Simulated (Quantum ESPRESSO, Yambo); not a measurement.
An input for Yambo 5.3.0 (BaTiO3 (P4mm)):

```
HF_and_locXC
gw0
dyson
ppa
em1d
rim_cut
RandQpts= 1000000
RandGvec= 1 RL
EXXRLvcs= 76 Ry
VXCRLvcs= 304 Ry
Chimod= "HARTREE"
% BndsRnXp
 1 | 87 |
%
NGsBlkXp= 7 Ry
% LongDrXp
 1 | 1 | 1 |
%
% GbndRnge
 1 | 87 |
%
DysSolver= "n"
ExtendOut
PPAPntXp= 27.21138 eV
% QPkrange
 1 | 18 | 11 | 27 |
%
GfnQPdb= "E < ./gw2_fix/ndb.QP"
```

The database entry behind the starting cell differs from later determinations by our own check (c/a about 0.6 % short), so it need not match the best structure at ambient conditions.

```sh
OMP_NUM_THREADS=1 mpirun -n 4 yambo -F gw3.in -J gw3,gw1_W -C gw3 > gw3.log
```

The stored states that it reads are on a 4×4×4 mesh. Symmetry: P4mm, No. 99, tetragonal system. Conventional cell: a = 4.000 Å, b = 4.000 Å, c = 4.018 Å, α = 90.00°, β = 90.00°, γ = 90.00°. Nearest to Ba lie 12 O at 2.79 to 2.88 Å. Nearest to Ti lie 6 O at 1.85 to 2.17 Å. O has 2 Ti at 1.85 to 2.17 Å and 4 Ba at 2.83 Å nearest. Nearest to O lie 2 Ti at 2.00 Å and 4 Ba at 2.79 to 2.88 Å. Farther neighbours and most contacts between anions are not listed.

How long will it take on 4 MPI ranks of Arm Neoverse V1, shared host, and how much memory?

It took 11 min; on shared hardware allow 5.4 min to 22 min. Peak host memory was 2.7 GiB.

The screening grows as filled bands × empty bands × pairs of k points, times the square of the screening basis for the matrix.

[Paths, hosts, dates, memory and timing lines, banners, echoed tables and standing remarks are left out of the program output.]

[Logs are printed without paths, hosts, clocks, repeated set-up lines and the standing remarks that a program may print on its own settings, such as how far it seeks lower states.]

[Runs of the session that timed out or met a known fault of the program may be left out.]

[Hosts, paths, dates, database ids (printed as entryN), source tags and the programs' standing remarks are cut or masked in the printed files.]

[This study's Quantum ESPRESSO runs used version 7.5.]
